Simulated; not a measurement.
# Si_i (6-fold void) in SiC (F-43m), charge 0, part 2 of 2

How does the lattice of SiC (F-43m) respond to Si_i (6-fold void) at charge 0, and which states lie at the filling edge? The model is a cell of 54 host atoms with 1 Si put in.

Plane-wave PAW DFT, PBE; relaxation and single points of a defect supercell.

So far. Step 2 (Relaxation, PBE): Among the atoms that came to bonding distance: Si27–Si55 2.37 Å (from 2.84); C28–Si55 1.97 Å (from 2.84); Si29–Si17 2.37 Å (from 3.10).

**3. Levels and charges at this geometry**

Level of this step: plane-wave PAW DFT, PBE; single point of a neutral defect supercell on the structure relaxed with PBE; PAW set soft_1.

Defect states can disperse in a cell of this size, so the energy is taken again at a 2×2×2 shifted mesh, on the relaxed structure. This run also reports how far each state near the gap is spread.

The sampling is now a 2×2×2 shifted mesh.

The input, q0.point/input.yaml:

```yaml
crystal:
  checkpoint: "../q0.relax_smeared.run"
  host: checkpoint
basis:
  ecutwfc: 420
  xc_grid: 2
hamiltonian:
  xc: pbe
  pseudopotentials: { kind: paw, paw: { folder: soft_1 } }
kpoints:
  mp_grid: { grid: [2, 2, 2], shift: [0.5, 0.5, 0.5] }
scf:
  occupations: { method: fermi_dirac, width: 0.01 }
  max_iter: 60
output:
  forces: true
  eigenvalues: true
  charged_corrections:
    epsilon: 7.06
    static_epsilon: 10.43
    defect_position: [0.208333, 0.208333, 0.708333]
  eigenstates: { localisation: true }
  populations: true
  band_densities: [{ bands: [v1, v1] }, { bands: [c1, c1] }]
  write_density: true
  write_potential: true
  volumetric_format: npy
  elf: true
checkpoint:
  read: "../q0.relax_smeared.run"
  write: "../q0.point.run"
  compress: false
  write_wavefunctions: false
  write_every: 100000
```

Run with:

```sh
dft run input.yaml --threads 4 --pin off --max-ram 7536MiB --backend cpu --events-out ev --progress --plain --runs-dir out
```

Numbers of over 12 decimals in the logs are rounded to 6 here.

The log of the run:

```text
[...]
Warning: at least one further symmetry operation maps every atom of the structure, as the run holds it, onto an atom to within 3.09e-5 (fractional), and is not used: no operation is sought that the atoms, as the run holds them, miss by more than 2.00e-5, [...]
crystal.checkpoint: the structure is that of <dir>, a `relax` run, at its step 15: its result, under pbe at a charge of 0 e; 55 atoms read, 0 with a starting moment; crystal.structure_sha256 for this input is
[...]
Crystal: 55 atoms, lattice volume = 566.950 Å³
Basis set: ecut = 420 eV, 11017 PW (Γ), exchange–correlation on 128×128×128 points (8 copies of the dense FFT grid, shifted against one another)
Bands: 165, of which v1, the nominal top of the filled ones, is band 110 counted from 1 (109 counted from 0)
Symmetry: 1 space group operations
[...]
k-points: 4 of 8 (time reversal used)
[...]
iter 1 solved again at ethr=3.79e-4 eV; its pass at ethr=3.10e-3 eV (dr2=8.35e-1 eV) is discarded
[...]
SCF iter   7: F=-24580.133105 eV  HF=-24580.133105 eV  |F-HF|=1.49e-9  |Δ(HF+E_count)|=   2.65e-7  Δρ=3.23e-6  dr2=7.04e-8  ethr=4.55e-11  ⟨swp⟩=14.0  Hψ=5063  notcnv=0
SCF 1 converged in 7 iterations: F = -24580.133105 eV  dr2 = 7.04e-8
[...]
SCF converged after 7 iterations
Free energy (F): -24580.133105 eV
[...]
Internal energy: -24580.133105 eV  (E = F + TS)
E sigma→0 (E₀):  -24580.133105 eV
Fermi energy:    11.472267 eV
[...]
--- Forces (eV/Å), atoms counted from 1 ---
  atom   1  Si     0.02112927    -0.00607811     0.09695367
  atom   2  C     -0.05801099     0.09334335     0.02422898
  [... 3 atoms left out ...]
  atom   6  C      0.03030235     0.04621828    -0.12300105
  [... 4 atoms left out ...]
  atom  11  Si     0.19279163    -0.32686691    -0.20329879
  atom  12  C      0.21841646     0.02023964    -0.21000660
  [... 10 atoms left out ...]
  atom  23  Si    -0.46170018     0.00721756    -0.46044519
  atom  24  C      0.18964571     0.39510450     0.18991439
  [... 2 atoms left out ...]
  atom  27  Si    -0.20581302    -0.32779566     0.19072598
  atom  28  C     -0.20742355     0.02115340     0.21707483
  atom  29  Si    -0.16550009     0.25386032    -0.16698664
  [... 25 atoms left out ...]
  atom  55  Si     0.14563872     0.25878857     0.14417060
  max |Σ_I F_I| component: 3.79e-5 eV/Å
--- Band table (eV) ---
[...]
[... further k-points left out ...]
--- Löwdin populations: 55 sites ---
  site symbol       q [e]
     0     Si      3.0038
     1      C      4.9264
  [... 3 atoms left out ...]
     5      C      4.9125
  [... 4 atoms left out ...]
    10     Si      3.0176
    11      C      4.8554
  [... 10 atoms left out ...]
    22     Si      3.0029
    23      C      4.9322
  [... 2 atoms left out ...]
    26     Si      3.0176
    27      C      4.8554
    28     Si      3.2998
  [... 25 atoms left out ...]
    54     Si      3.3022
  spilling = 0.011141 (of n_electrons = 220.000000)
--- Band densities, each state counted as filled ---
  window                                       electrons  max residual (eV)  cut levels
  bands: [v1, v1]                               2.000000             3.5e-9           0
  bands: [c1, c1]                               2.000000             4.9e-4           0
```

It took 23 s on 4 threads of Arm Neoverse V2, shared host; peak memory 1.9 GiB.

In the SCF lines HF is the Harris–Foulkes energy and dr2 the Hartree energy of the density residual, in eV; the loop may stop once dr2 is under the threshold and the program's other checks hold. Hψ counts applications of the Hamiltonian.

Under PBE at a 2×2×2 shifted mesh the largest force component on this structure is 0.47 eV/Å, so it isn't at rest in these settings.

From eigenstates.tsv, first k-point; energies on the run's zero. The participation number counts the atoms that a state is spread over, of 55; bands count from 0.

```tsv
spin	band	energy (eV)	occupation	participation	largest share on	share
both	104	8.907	2.00	39.8	C26	0.04
both	105	8.992	2.00	27.1	C36	0.10
both	106	9.400	2.00	38.3	C4	0.04
both	107	9.429	2.00	38.8	C36	0.05
both	108	10.273	2.00	19.5	Si29	0.16
both	109	10.666	2.00	17.1	Si55	0.17
both	110	12.069	0.00	49.0	Si23	0.04
both	111	12.090	0.00	49.8	Si9	0.03
both	112	12.249	0.00	45.2	Si29	0.04
both	113	12.567	0.00	47.8	Si55	0.04
both	114	12.589	0.00	46.3	Si55	0.06
```

Under PBE at the first k-point of a 2×2×2 shifted mesh, the highest filled state is spread over 17 of 55 atoms, and the lowest empty one, 1.40 eV above it, is spread over 49 of 55 atoms.

Löwdin populations of the atoms near the centre, and their excess over far atoms of the same element, which can also hold differences between inequivalent host sites (the log counts sites from 0):

```tsv
atom	distance from the centre (Å)	electrons	excess
Si55	0.90	3.302	0.301
C12	1.78	4.855	-0.069
Si11	1.80	3.018	0.016
C6	1.90	4.912	-0.012
C24	1.92	4.932	0.008
Si23	1.98	3.003	0.001
Si29	2.69	3.300	0.298
Si27	2.79	3.018	0.016
```

Smooth density of the highest filled band in the ab plane at fractional z = 0.708, through the centre, with atoms of Si and C within 0.45 Å of it.

Values in units of 1e-2 Å⁻³, 13 rows by 16 columns, each cell a mean:
```
0.5 0.4 0.2 0.3 0.3 0.2 0.6 0.6 0.2 0.1 0.2 0.1 0.1 0.1 0.3 0.4
0.9 0.6 0.2 0.2 0.2 0.3 0.7 0.4 0.1 0.2 0.3 0.2 0.1 0.1 0.1 0.4
0.6 1.0 0.4 0.2 0.2 0.2 0.8 1.3 0.5 0.2 0.2 0.3 0.4 0.5 0.1 0.3
1.5 3.5 2.7 0.8 0.3 0.3 1.0 1.0 0.2 0.1 0.1 0.1 1.0 1.9 0.5 0.4
0.8 0.5 0.5 0.4 0.2 0.3 0.5 0.6 0.4 0.2 0.1 0.0 0.2 0.5 0.3 0.4
1.2 0.8 2.0 2.9 1.3 0.3 1.1 0.5 0.1 0.2 0.2 0.0 0.0 0.0 0.1 0.7
1.9 1.7 0.8 2.1 1.4 0.5 2.1 1.5 0.2 0.2 0.3 0.1 0.5 0.3 0.1 0.7
2.0 2.7 0.9 0.8 1.1 0.7 1.0 0.9 0.2 0.1 0.3 0.3 1.1 1.9 0.3 0.8
1.1 0.8 0.5 0.9 2.6 2.4 0.7 0.2 0.2 0.2 0.2 0.1 0.2 0.9 0.5 0.4
1.0 0.6 2.2 2.3 1.2 1.9 1.0 0.2 0.0 0.1 0.1 0.1 0.1 0.1 0.1 0.4
1.5 1.7 0.9 3.3 1.9 0.6 0.6 0.1 0.0 0.0 0.1 0.1 0.1 0.1 0.1 0.2
0.6 3.1 2.5 0.6 0.9 0.5 1.9 0.8 0.2 0.1 0.1 0.2 0.2 0.1 0.2 0.4
1.0 0.7 0.8 0.8 0.3 0.4 1.9 1.5 0.3 0.3 0.1 0.1 0.1 0.2 0.1 0.4
```
Columns run along a (9.3 Å), rows up along b (9.3 Å). Atoms in or near the plane, at fractional coordinates: Si at (0.99, 0.00), C at (0.08, 0.07), Si at (0.00, 0.32), C at (0.09, 0.41), Si at (0.00, 0.67), C at (0.08, 0.75), Si at (0.33, 0.98), C at (0.42, 0.05), C at (0.42, 0.43), Si at (0.33, 0.68), C at (0.42, 0.74), Si at (0.67, 0.99), C at (0.74, 0.08), Si at (0.67, 0.33) and more.

Smooth density of the lowest empty band in the ab plane at fractional z = 0.708, through the centre, with atoms of Si and C within 0.45 Å of it.

Ten steps, logarithmic in the rise over the least value, from '_' (0.08 × 1e-2 Å⁻³) to '@' (1.77 × 1e-2 Å⁻³), each cell a mean:
```
======----====--==++**####++----::::..--==++++**++==
++++++==++******++::--++++==--------__--++++********
****++++++**####**==..--====--==++++--__==**********
++****++++**######**++++++======++****--::++******++
--**##**++**####**********++====++**##**==++******==
==**%%%%##****##**==******++====++**##%%##********++
==**##%%##****++==::==****++==----==++**####**======
====++++********++----++**++==::------==++**++--__--
==========++******++====++++==--::--::--==++==--..--
++++++**######********++========--::__--++++========
****++**%%%%%%##++**##**++====++==--..::==++++==--==
++####**##%%%%**==**%%%%##++==++++++++====++++++==--
++##%%##==++**++==**%%@@%%**++++****##**++++++++++==
**##%%##==::++**++**##%%##**++++****####****++++****
####%%##==++%%@@%%##********++++++++********++--++**
****####++==%%@@@@%%++--==++++++========++****==--++
++++++****::**@@@@@@**--..--++++==--::==++******++==
======**####==**%%%%**--__::======--..--++********==
--==--++##%%##==++**++--__..::----------++********==
::++++==++##%%**==++++::..::::....==++++==++******==
--**%%##--++####++****==::--==--::==####**++++****++
++**%%@@##::==******##**--==++==--==######**++******
****##%%##==::==**##%%%%++==++++----++**####++++++**
++******++==----++**%%%%##**====--::--==++++++==--==
```
Columns run along a (9.3 Å), rows up along b (9.3 Å). Atoms in or near the plane, at fractional coordinates: Si at (0.99, 0.00), C at (0.08, 0.07), Si at (0.00, 0.32), C at (0.09, 0.41), Si at (0.00, 0.67), C at (0.08, 0.75), Si at (0.33, 0.98), C at (0.42, 0.05), C at (0.42, 0.43), Si at (0.33, 0.68), C at (0.42, 0.74), Si at (0.67, 0.99), C at (0.74, 0.08), Si at (0.67, 0.33) and more.

ELF in the ab plane at fractional z = 0.708, through the centre, with atoms of Si and C within 0.45 Å of it. It is the smooth field of the valence electrons, not physical close to the nuclei.

Ten even steps from '0' (0.04) to '9' (0.91), each cell a mean:
```
24666873236888872236766642
65432343334444443454322235
99841014788631014899620037
99974113799962004899852026
87678634788787424787786336
98559964797468845886489746
89878984489779973799689954
48877873248989983379889962
23554453224666763236766752
54443344566532234554432234
98755545689851015899620026
99876534788885114899852026
88777623797578524787785226
98448853698569954886488646
89768875579889973799689954
48888887656778972379889962
23567766643345652236767752
54445533453100134654432334
99644522576300026998620026
99963444799741026899851026
88775345799875226886785336
97458644687678746985489647
99769974688569964898689944
59989983379889972489889952
```
Columns run along a (9.3 Å), rows up along b (9.3 Å). Atoms in or near the plane, at fractional coordinates: Si at (0.99, 0.00), C at (0.08, 0.07), Si at (0.00, 0.32), C at (0.09, 0.41), Si at (0.00, 0.67), C at (0.08, 0.75), Si at (0.33, 0.98), C at (0.42, 0.05), C at (0.42, 0.43), Si at (0.33, 0.68), C at (0.42, 0.74), Si at (0.67, 0.99), C at (0.74, 0.08), Si at (0.67, 0.33) and more.

**4. Summary of results**

```
charge                                                                 : 0
total moment                                                           : none, the run has no spin polarisation
energy gained in the first finished relaxation of this state as set up : 9.92 eV, from the start as set up
largest displacement from the places given at the start                : 1.12 Å
neighbours of Si55                                                     : C 1.77, C 1.97, C 1.97, Si 2.12, Si 2.24, Si 2.37, Si 2.37 Å
highest filled state at the first k-point                              : spread over 17 of 55 atoms
lowest empty state at the first k-point                                : 1.40 eV above it, spread over 49 of 55 atoms
```

What this shows: At charge 0 the cell relaxes by 9.92 eV from its start (a figure that depends in part on that start) in its first finished relaxation; after the last one (PBE) atoms stand up to 1.12 Å from the places given at the start; at the first k-point the highest filled state is spread over 17 of 55 atoms and the lowest empty one lies 1.40 eV above it. place-levels (PBE) holds charge 0 at 0 μB. The energy fell by 9.922 eV from the randomly displaced start; against the sites as typed, Si29 ends farthest off, by 1.12 Å, once the mean shift is taken out. Si55 ends 0.90 Å from where it was put, so the defect's name tells the start alone. Keep in mind: PBE makes the gap too small and tends to spread out bound carriers; force components of up to 0.47 eV/Å remain in a run at the final settings.

[Logs are printed without paths, hosts, clocks, repeated set-up lines and the standing remarks that a program may print on its own settings, such as how far it seeks lower states.]

[Hosts, paths, dates, database ids (printed as entryN), source tags and the programs' standing remarks are cut or masked in the printed files.]

[A defect's name tells the site on which it was built; relaxed atoms can leave that site.]

[For some hosts the program warned that the k-mesh of the response run may be too coarse for force constants and the static dielectric constant; such warnings are not shown here.]
